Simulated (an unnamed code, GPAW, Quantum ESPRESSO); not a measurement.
# Bands by layer and vacuum level of monolayer GeS2, part 2 of 8

How far below the vacuum do the levels of monolayer GeS2 lie, and where along the normal do they sit?

unnamed code, Quantum ESPRESSO 7.5 and GPAW 26.7.0; DFT, LDA, plane-wave PAW, default files, scalar-relativistic (the session's first sound run).

So far, gap on the k-mesh (eV): step 2 (the crystal that the slab is cut from) 0.898.

## (3) Relaxation

System of this step: GeS2. The cell holds 3 atoms: 2 S and 1 Ge. Its edges and angles: a = 3.487 Å, b = 3.487 Å, c = 17.810 Å, α = 90.0°, β = 90.0°, γ = 90.0°. It derives from GeS2. How the cell was made: sheets cut from a layered crystal; 1 sheet. Regions: L1, 1 atom (1 S); L2, 1 atom (1 Ge); L3, 1 atom (1 S). Vacuum lies along c.

Levels and vacuum steps follow bond lengths, so the atoms are relaxed first. A dispersion term is on. Its parameters are those fitted for PBE, a rough choice beside LDA, which binds strongly by itself.

Contents of input.yaml:

```yaml
crystal:
  lattice:
    - [3.48734955, 0.0, 0.0]
    - [0.0, 3.48734955, 0.0]
    - [0.0, 0.0, 17.8099715351]
  atoms:
    - { symbol: S, position: [0.5, 0.0, 0.578887592] }
    - { symbol: Ge, position: [0.0, 0.0, 0.5] }
    - { symbol: S, position: [0.0, 0.5, 0.421112408] }
kpoints:
  mp_grid: { grid: [6, 6, 1] }
scf:
  occupations: { method: fermi_dirac, width: 0.02 }
  n_extra_bands: 8
hamiltonian:
  xc: lda
  pseudopotentials: { kind: paw }
  dispersion: d3bj
output:
  forces: true
  write_potential: true
  volumetric_format: []
relax:
  f_tol: 0.03
  max_steps: 45
  cell: { fix: [c, alpha, beta] }
```

Command:

```bash
$ dft run input.yaml --threads 4 --pin off --max-ram 12288MiB --backend cpu --events-out ev --progress --plain --runs-dir out
```

Numbers of over 12 decimals in the logs are rounded to 6 here.

Log:

```text
Warning: the engine holds no damping parameters fitted to this dispersion correction and functional, so the run takes those fitted to pbe (hamiltonian.dispersion, under Limitations)
[...]
Crystal: 3 atoms, lattice volume = 216.598 Å³
Basis set: ecut = 420 eV, 4207 PW (Γ)
Bands: 21, of which v1, the nominal top of the filled ones, is band 13 counted from 1 (12 counted from 0)
Symmetry: 8 space group operations
[...]
k-points: 10 of 36
[...]
SCF iter   1: F=—  HF=-5956.008596 eV  |F-HF|=—  |Δ(HF+E_count)|=         —  Δρ=3.22e-3  dr2=2.89e-2  ethr=1.77e-3  ⟨swp⟩=6.9  Hψ=1229  notcnv=0
[...]
SCF iter   7: F=-5956.000071 eV  HF=-5956.000071 eV  |F-HF|=8.85e-9  |Δ(HF+E_count)|=   3.19e-8  Δρ=1.88e-6  dr2=4.59e-9  ethr=3.85e-10  ⟨swp⟩=9.0  Hψ=1218  notcnv=0
SCF 1 converged in 7 iterations: F = -5956.000071 eV  dr2 = 4.59e-9
[...]
relax step   1: F+E_penalty+E_count = -5956.00007066 eV  Δ(F+E_penalty+E_count) = +0.000e0 eV  max|allowed force component| = 1.820e-1 eV/Å  Δτ_max = 0.0000 Å  P = -0.989 GPa  Ω = 216.598 Å³  fix = [c, alpha, beta]  reactions: c -0.382 GPa  (7 SCF iters, dr2 threshold 1.00e-7 eV, accepted)
Crystal: 3 atoms, lattice volume = 205.619 Å³
Basis set: ecut = 420 eV, 4031 PW (Γ)
[...]
iter 1 solved again at ethr=2.90e-5 eV; its pass at ethr=3.10e-3 eV (dr2=7.53e-3 eV) is discarded
[...]
SCF iter   6: F=-5956.040790 eV  HF=-5956.040790 eV  |F-HF|=3.15e-9  |Δ(HF+E_count)|=   3.00e-7  Δρ=3.94e-6  dr2=2.66e-8  ethr=1.15e-9  ⟨swp⟩=9.6  Hψ=1243  notcnv=0
SCF 2 converged in 6 iterations: F = -5956.040790 eV  dr2 = 2.66e-8
relax step   2: F+E_penalty+E_count = -5956.04078979 eV  Δ(F+E_penalty+E_count) = -4.072e-2 eV  max|allowed force component| = 3.008e-1 eV/Å  Δτ_max = 0.0314 Å  P = -0.408 GPa  Ω = 205.619 Å³  energy of the carried Pulay correction = +4.837e-4 eV  fix = [c, alpha, beta]  reactions: c -0.677 GPa  (6 SCF iters, dr2 threshold 3.00e-7 eV, accepted)
Crystal: 3 atoms, lattice volume = 204.464 Å³
Basis set: ecut = 420 eV, 3983 PW (Γ)
[...]
SCF iter   5: F=-5956.042774 eV  HF=-5956.042774 eV  |F-HF|=7.83e-8  |Δ(HF+E_count)|=   5.41e-7  Δρ=1.23e-5  dr2=2.20e-7  ethr=1.15e-9  ⟨swp⟩=8.2  Hψ=1375  notcnv=0
SCF 3 converged in 5 iterations: F = -5956.042774 eV  dr2 = 2.20e-7
relax step   3: F+E_penalty+E_count = -5956.04277411 eV  Δ(F+E_penalty+E_count) = -1.984e-3 eV  max|allowed force component| = 2.539e-1 eV/Å  Δτ_max = 0.0336 Å  P = +0.357 GPa  Ω = 204.464 Å³  energy of the carried Pulay correction = +5.361e-4 eV  fix = [c, alpha, beta]  reactions: c +0.554 GPa  (5 SCF iters, dr2 threshold 3.00e-7 eV, accepted)
[...]
relax step   4: F+E_penalty+E_count = -5956.04696206 eV  Δ(F+E_penalty+E_count) = -4.188e-3 eV  max|allowed force component| = 5.535e-3 eV/Å  Δτ_max = 0.0150 Å  P = -0.013 GPa  Ω = 205.133 Å³  energy of the carried Pulay correction = +5.058e-4 eV  fix = [c, alpha, beta]  reactions: c -0.016 GPa  (5 SCF iters, dr2 threshold 3.00e-7 eV, accepted)
[...]
SCF iter   1: F=—  HF=-5956.046468 eV  |F-HF|=—  |Δ(HF+E_count)|=         —  Δρ=2.43e-5  dr2=2.70e-7  ethr=1.93e-6  ⟨swp⟩=3.2  Hψ=1806  notcnv=0
eigensolver tolerance schedule: the retry pair's looser diagonalisation over-reported the residual by 1859.39 of it (diagonalisation noise at an unbounded share of the residual, at the tolerance the schedule requests for it); recorded, not acted on — ethr = c·dr2/N_el stays at c = 1.0e-1
[...]
SCF iter   2: F=—  HF=-5956.046481 eV  |F-HF|=—  |Δ(HF+E_count)|=   1.29e-5  Δρ=1.46e-5  dr2=1.22e-7  ethr=1.04e-9  ⟨swp⟩=3.7  Hψ=459  notcnv=0
[...]
SCF iter   6: F=-5956.046481 eV  HF=-5956.046481 eV  |F-HF|=7.28e-12  |Δ(HF+E_count)|=  2.55e-11  Δρ=4.54e-8  dr2=3.18e-12  ethr=1.00e-12  ⟨swp⟩=6.5  Hψ=877  notcnv=0
SCF 5 converged in 6 iterations: F = -5956.046481 eV  dr2 = 3.18e-12
relax step   5: F+E_penalty+E_count = -5956.04648069 eV  Δ(F+E_penalty+E_count) = +4.814e-4 eV  max|allowed force component| = 5.363e-3 eV/Å  Δτ_max = 0.0000 Å  P = -0.013 GPa  Ω = 205.133 Å³  fix = [c, alpha, beta]  reactions: c -0.016 GPa  stress off target by 1.14e-2 GPa on what of the cell is left free  SCF on the basis re-selected at this cell (its energy is not comparable with the rows above)  (6 SCF iters)
basis re-selected at this cell: Δ(F+E_penalty+E_count) = +4.814e-4 eV, ΔP = +0.000 GPa vs the last step (what re-selecting the basis moved, of the pressure what is left beyond the Pulay correction that the steps carried, after the strain that the cell walked since its last selection, with what the two solves' SCF thresholds leave and, on support functions, any second-order correction that the steps lacked; it is no m [...]
WARN: The output density's exchange-correlation potential varies sharply where the density is thin. Do not read a vacuum level from v_tot or v_xc, or from such a field of the output density. On a cell that repeats whose density bears no net charge and no dipole along the vacuum's axis use v_es (v_loc + v_h of the components); under efield.dipole_correction with no amplitude use v_es + v_field, which holds any externa [...]
SCF converged after 6 iterations
Free energy (F): -5956.046481 eV
[...]
Internal energy: -5956.046481 eV  (E = F + TS)
E sigma→0 (E₀):  -5956.046481 eV
Fermi energy:    -1.224326 eV
[...]
--- Forces (eV/Å), atoms counted from 1 ---
  atom   1  S     -0.00000000     0.00000000    -0.00536308
  atom   2  Ge     0.00000000    -0.00000000     0.00000000
  atom   3  S     -0.00000000     0.00000000     0.00536308
  max |Σ_I F_I| component: 4.58e-16 eV/Å
--- Stress (GPa, compression-positive) ---
       -0.011418       0.000000      -0.000000
        0.000000      -0.011418       0.000000
       -0.000000       0.000000      -0.015629
  P = ⅓ Tr σ = -0.0128 GPa (-0.128 kbar)
--- Band table (eV; the first three rows and the last of 10) ---
  k-point 0: bands = [... 9 lower, -5.1907, -4.4540, -2.4393, -2.4393, -0.5016, -0.1072, 2.8805, 3.3351, ... 4 higher]
  k-point 1: bands = [... 9 lower, -5.0550, -4.5280, -3.2791, -2.3328, -0.2132, 1.4508, 2.6529, 3.5043, ... 4 higher]
  k-point 2: bands = [... 9 lower, -5.2440, -4.7587, -3.9435, -2.0958, -0.1770, 1.7704, 3.2368, 3.2953, ... 4 higher]
  k-point 9: bands = [... 9 lower, -5.5099, -5.5099, -5.2779, -4.0913, -0.2455, 0.8624, 0.8624, 4.2445, ... 4 higher]
--- Relaxed structure (4 steps of the walk, 4 accepted, 1 SCFs on fresh bases) ---
  F+E_penalty+E_count = -5956.04648069 eV   max|allowed force component| = 5.363e-3 eV/Å   (the final SCF, on the basis selected at the relaxed cell)
  cell:  # Å, volume = 205.1326 Å³
    - [3.393796, 0.0, 0]
    - [0.0, 3.393796, 0.0]
    - [0, 0.0, 17.8099715351]
  atoms:
    - { symbol: S, position: [0.5, 0.0, 0.579610] }
    - { symbol: Ge, position: [0, 0.0, 0.5] }
    - { symbol: S, position: [0, 0.5, 0.420390] }
```

Run time: 3.7 s. Hardware: 4 threads of Intel Xeon Platinum 8375C at 2.90GHz (Ice Lake), shared host; peak memory 0.55 GiB; 13 s of CPU time.

Relaxation path:

| step | energy less that of the first step (eV) | largest force component (eV/Å) | pressure (GPa) | volume (Å³) |
| --- | --- | --- | --- | --- |
| 1 | 0.0000 | 0.1820 | -0.99 | 216.60 |
| 2 | -0.0407 | 0.3008 | -0.41 | 205.62 |
| 3 | -0.0427 | 0.2539 | 0.36 | 204.46 |
| 4 | -0.0469 | 0.0055 | -0.01 | 205.13 |
| 5* | -0.0464 | 0.0054 | -0.01 | 205.13 |

Relaxation steps marked * repeat the geometry before them on a plane-wave basis chosen anew for their cell, so energy and pressure can jump there.

Forces are held to the 8 operations that the run works with; a distortion that breaks them can't arise in this run.

| cell as run | before | after | change |
| --- | --- | --- | --- |
| a (Å) | 3.487 | 3.394 | -2.7 % |
| b (Å) | 3.487 | 3.394 | -2.7 % |

The atoms that moved most (Å, along periodic axes as changes of fractional coordinates times the final cell, across vacuum about the mean position):

| atom | dx | dy | dz | length |
| --- | --- | --- | --- | --- |
| S3 | 0.000 | 0.000 | -0.013 | 0.013 |
| S1 | 0.000 | 0.000 | 0.013 | 0.013 |

The relaxed structure:

```xyz
3
Lattice="3.3938 0.0000 0.0000 0.0000 3.3938 0.0000 0.0000 0.0000 17.8100" Properties=species:S:1:pos:R:3
S     1.6969    0.0000   10.3228
Ge    0.0000    0.0000    8.9050
S     0.0000    1.6969    7.4871
```

A gap read on the k-mesh alone can miss the band edges.

Numbers from this step:

```
free energy                                                         : -5956.0465 eV
Fermi energy                                                        : -1.224 eV
symmetry operations                                                 : 8
pressure                                                            : -0.01282 GPa
gap on the k-mesh                                                   : 1.459 eV
ionisation potential, upper face                                    : 5.596 eV
upper vacuum level less the lowest empty level (Kohn–Sham affinity) : 4.137 eV
ionisation potential, lower face                                    : 5.596 eV
```

The relaxation ends with a largest force component of 0.0054 eV/Å.

## (4) Layer-resolved bands, DOS and potential

The main run: bands along the zone's path, the projected DOS and the planar potential.

Contents of input.yaml:

```yaml
crystal:
  lattice:
    - [3.3937963698, 0.0, 0.0]
    - [0.0, 3.3937963698, 0.0]
    - [0.0, 0.0, 17.8099715351]
  atoms:
    - { symbol: S, position: [0.5, 0.0, 0.5796103854] }
    - { symbol: Ge, position: [0.0, 0.0, 0.5] }
    - { symbol: S, position: [0.0, 0.5, 0.4203896146] }
kpoints:
  mp_grid: { grid: [8, 8, 1] }
scf:
  occupations: { method: fermi_dirac, width: 0.02 }
  n_extra_bands: 8
hamiltonian:
  xc: lda
  pseudopotentials: { kind: paw }
output:
  forces: true
  write_potential: true
  volumetric_format: []
  efg: { contact_densities: true }
  dos:
    projected: true
    de: 0.05
    e_range: [-30, 12]
    method: { smearing: { sigma: 0.12, scheme: gaussian } }
  eigenstates:
    kpoints:
      - [0.5, 0.5, 0.0]
      - [0.475, 0.475, 0.0]
      - [0.45, 0.45, 0.0]
      - [0.425, 0.425, 0.0]
      - [0.4, 0.4, 0.0]
      - [0.375, 0.375, 0.0]
      # [... 40 more points ...]
      - [0.5, 0.42857143, 0.0]
      - [0.5, 0.46428571, 0.0]
    e_range: [-8.0, 6.0]
    unfold:
      supercell_matrix: [[1, 0, 0], [0, 1, 0], [0, 0, 1]]
      layers:
        axis: 3
        edges: [0.195796, 0.440292, 0.466311, 0.533689, 0.559708, 0.804204]
```

Log:

```text
[...]
Crystal: 3 atoms, lattice volume = 205.133 Å³
Basis set: ecut = 420 eV, 4031 PW (Γ)
Bands: 21, of which v1, the nominal top of the filled ones, is band 13 counted from 1 (12 counted from 0)
Symmetry: 8 space group operations
[...]
k-points: 15 of 64
[...]
SCF iter   1: F=—  HF=-5955.452252 eV  |F-HF|=—  |Δ(HF+E_count)|=         —  Δρ=3.29e-3  dr2=2.84e-2  ethr=1.77e-3  ⟨swp⟩=7.1  Hψ=1883  notcnv=0  defer=1
[...]
SCF iter   7: F=-5955.443720 eV  HF=-5955.443720 eV  |F-HF|=9.92e-9  |Δ(HF+E_count)|=   5.45e-8  Δρ=2.02e-6  dr2=5.53e-9  ethr=3.85e-10  ⟨swp⟩=10.9  Hψ=2088  notcnv=0
SCF 1 converged in 7 iterations: F = -5955.443720 eV  dr2 = 5.53e-9
[...]
NSCF: frozen V_eff on 48 k-points
[...]
SCF converged after 7 iterations
Free energy (F): -5955.443720 eV
[...]
Internal energy: -5955.443720 eV  (E = F + TS)
E sigma→0 (E₀):  -5955.443720 eV
Fermi energy:    -1.226210 eV
[...]
--- Forces (eV/Å), atoms counted from 1 ---
  atom   1  S      0.00000000     0.00000000     0.07694356
  atom   2  Ge     0.00000000     0.00000000     0.00000000
  atom   3  S      0.00000000     0.00000000    -0.07694356
  max |Σ_I F_I| component: 5.29e-22 eV/Å
[...]
atom   1  S  V_zz =   -20.294978   η = 0.4266   by run symmetry: allowed
            electrostatic potential = -1623.802575 V   contact ρ = 19607.488963 e/Å³
  atom   2  Ge V_zz =    -0.106325   η = 0.0000   by run symmetry: allowed
            electrostatic potential = -4309.547324 V   contact ρ = 209196.293764 e/Å³
  atom   3  S  V_zz =   -20.294978   η = 0.4266   by run symmetry: allowed
            electrostatic potential = -1623.802575 V   contact ρ = 19607.488963 e/Å³
--- Band table (eV; the first three rows and the last of 15) ---
  k-point 0: bands = [... 9 lower, -5.1936, -4.4563, -2.4425, -2.4425, -0.5030, -0.1081, 2.8798, 3.3351, ... 4 higher]
  k-point 1: bands = [... 9 lower, -5.1151, -4.4567, -3.0014, -2.3809, -0.2739, 0.8925, 2.8646, 3.2761, ... 4 higher]
  k-point 2: bands = [... 9 lower, -4.9145, -4.8637, -3.6949, -2.2220, -0.1422, 1.8136, 2.8585, 3.5632, ... 4 higher]
  k-point 14: bands = [... 9 lower, -5.5121, -5.5121, -5.2803, -4.0940, -0.2484, 0.8609, 0.8609, 4.2431, ... 4 higher]
```

Run time: 4.3 s. Hardware: 4 threads; peak memory 0.59 GiB.

This step gave:

| Property | Result |
| --- | --- |
| free energy | -5955.4437 eV |
| Fermi energy | -1.226 eV |
| gap on the k-mesh | 1.461 eV |
| share of occupied states in no projected shell | 0.0059 of the occupied states in the window |
| ionisation potential, upper face | 5.600 eV |
| upper vacuum level less the lowest empty level (Kohn–Sham affinity) | 4.139 eV |
| ionisation potential, lower face | 5.600 eV |

A(k,E), total over k along the path and E. Zero: valence-band maximum.

Ten even steps from '0' (0.04 eV⁻¹) to '9' (2.69 eV⁻¹), each cell a mean:
```
000136764100001221235545531000
012674223200000344421101466210
567411343310002200000000124865
642124212441013000000001211246
222331000155442222211133343222
333100000015654322333310001333
000000000001110000000000000000
000000000000000000001100000000
000000000011221223444430000000
000000001368885432111123100000
000012345642124310000001310000
012344344210001342100000133210
444223431122122123444333222444
222443234444544554456643344322
665444421126865566543455444666
997532112475343111233343223589
122344446520003210000013324321
000011243100000243222224752000
111123420000000012233332133111
444331000000000000000000002344
000000000123332100000000000000
000000014322222320000000000000
```
Columns: k along the path (Å⁻¹) from 0 to 3.16; rows upwards: E (eV) from -6.96 to 4.35.

A(k,E), top over k along the path and E. Zero: valence-band maximum.

Ten even steps from '_' (0.01 eV⁻¹) to '@' (0.83 eV⁻¹), each cell a mean:
```
______..::++****==..________..::--::::--====------::________
____::++++--::..::..__________--==++==::..____..--====..____
==++**--....--==--::..______::::__________________..==**++==
++--....::==::..::----____..--________________::::......--++
::::::==--..______..----::--................------====--::::
====--..____________..--==--..........::::::..______::--====
________________________..__________________________________
__________________________________......::::..______________
____________________..::::::::--++##%%@@@@@@**::____________
______________....--##@@@@@@%%##**==--::::::++%%::__________
________..::==++**##++::::::--::....________..--%%--..______
....::==++====++++::..______..::::::..________..::##**--....
++++==--::==++--....::::..........::------------::--==++++++
::::--==++--::==========++======--......::::::::--==++--::::
****++========::....::++**==....::--::::::::....::::::++****
%%%%##++--::......--**==::==--______..::::::::........--**%%
....::--====--======..______==--..____________....::====::..
________....::--::..__________--++----::....::--++==..______
........::----..________________..::::------::....::::......
====----::..________________________________________..----==
__________________..::------::..____________________________
______________..----::::::::::--::__________________________
```
Columns: k along the path (Å⁻¹) from 0 to 3.16; rows upwards: E (eV) from -6.96 to 4.35.

A(k,E), middle over k along the path and E. Zero: valence-band maximum.

Ten even steps from '0' (0.01 eV⁻¹) to '9' (0.79 eV⁻¹), each cell a mean:
```
000025764100000121134446431000
001564212200000233321001454100
345311332310001100000000113543
421113211331012000000001211124
212331000144342222211132233212
332100000014543222233310001233
000000000000110000000000000000
000000000000000000000000000000
000000000000000000111100000000
000000000012211100000001000000
000000011110001000000000100000
000011011000000111000000010000
001001110011111001121111110100
111221112222322322334421122111
554322210125654444322233333455
997531111474243100111222112589
122344445520002200000002224321
000001233100000243221123541000
000112320000000012233322121000
111221000000000000000000001111
000000000123332100000000000000
000000013322122320000000000000
```
Columns: k along the path (Å⁻¹) from 0 to 3.16; rows upwards: E (eV) from -6.96 to 4.35.

Peaks of A(k,E) at the labelled points: for each region the eleven nearest the zero at most, each over 6 % of that point's highest, and the highest may be left out; weight and spread sum the levels within three half widths or 0.3 eV, so near peaks share levels. Peaks of the spectral function, the first 40 of 52 rows:

| point | weight on | E (eV) | A (1/eV) | weight near the peak | rms spread of levels (eV) |
| --- | --- | --- | --- | --- | --- |
| M | total | -5.66 | 1.638 | 1 | 0 |
| M | total | -3.52 | 3.955 | 3 | 0.109 |
| M | total | -2.12 | 1.709 | 1 | 0 |
| M | total | 1.72 | 1.708 | 1 | 0 |
| M | total | 2.82 | 3.244 | 2 | 0 |
| M | top | -5.66 | 0.498 | 0.304 | 0 |
| M | top | -3.52 | 1.081 | 0.831 | 0.111 |
| M | top | -2.12 | 0.648 | 0.386 | 0 |
| M | top | 1.72 | 0.606 | 0.361 | 0 |
| M | top | 2.82 | 0.856 | 0.524 | 0 |
| M | middle | -5.66 | 0.166 | 0.097 | 0 |
| M | middle | -3.54 | 1.181 | 0.835 | 0.093 |
| M | middle | -2.14 | 0.094 | 0.04 | 0 |
| M | middle | 1.72 | 0.401 | 0.237 | 0 |
| M | middle | 2.82 | 0.641 | 0.393 | 0 |
| Γ | total | -6.44 | 1.612 | 1 | 0 |
| Γ | total | -3.22 | 3.322 | 2 | 0 |
| Γ | total | -2.5 | 1.859 | 1 | 0 |
| Γ | total | -0.48 | 3.253 | 2 | 0 |
| Γ | total | 1.48 | 1.992 | 2 | 0.197 |
| Γ | total | 1.84 | 1.986 | 2 | 0.197 |
| Γ | top | -6.44 | 0.518 | 0.322 | 0 |
| Γ | top | -3.22 | 0.81 | 0.481 | 0 |
| Γ | top | -2.5 | 0.564 | 0.312 | 0 |
| Γ | top | -0.48 | 1.179 | 0.73 | 0 |
| Γ | top | 1.48 | 0.425 | 0.402 | 0.197 |
| Γ | top | 1.84 | 0.389 | 0.402 | 0.197 |
| Γ | middle | -6.44 | 0.453 | 0.282 | 0 |
| Γ | middle | -3.22 | 0.837 | 0.512 | 0 |
| Γ | middle | -2.5 | 0.326 | 0.166 | 0 |
| Γ | middle | -0.48 | 0.23 | 0.134 | 0 |
| Γ | middle | 1.48 | 0.478 | 0.514 | 0.197 |
| Γ | middle | 1.84 | 0.53 | 0.514 | 0.197 |
| X | total | -5.04 | 1.639 | 1 | 0 |
| X | total | -3.42 | 1.774 | 1 | 0 |
| X | total | -2.6 | 2.214 | 2 | 0.154 |
| X | total | -2.36 | 2.18 | 2 | 0.154 |
| X | total | 0 | 1.652 | 1 | 0 |
| X | total | 1.68 | 1.648 | 1 | 0 |
| X | total | 4.2 | 1.962 | 2 | 0.239 |

(Part 2 of 8 ends here.)

[Logs are printed without paths, hosts, clocks, repeated set-up lines and the standing remarks that a program may print on its own settings, such as how far it seeks lower states.]

[Hosts, paths, dates, database ids (printed as entryN), source tags and the programs' standing remarks are cut or masked in the printed files.]

[Maps of the electrostatic potential energy from the unnamed code leave out the sawtooth potential of an applied field or a dipole correction, so their vacuum need not be flat; work functions include it.]
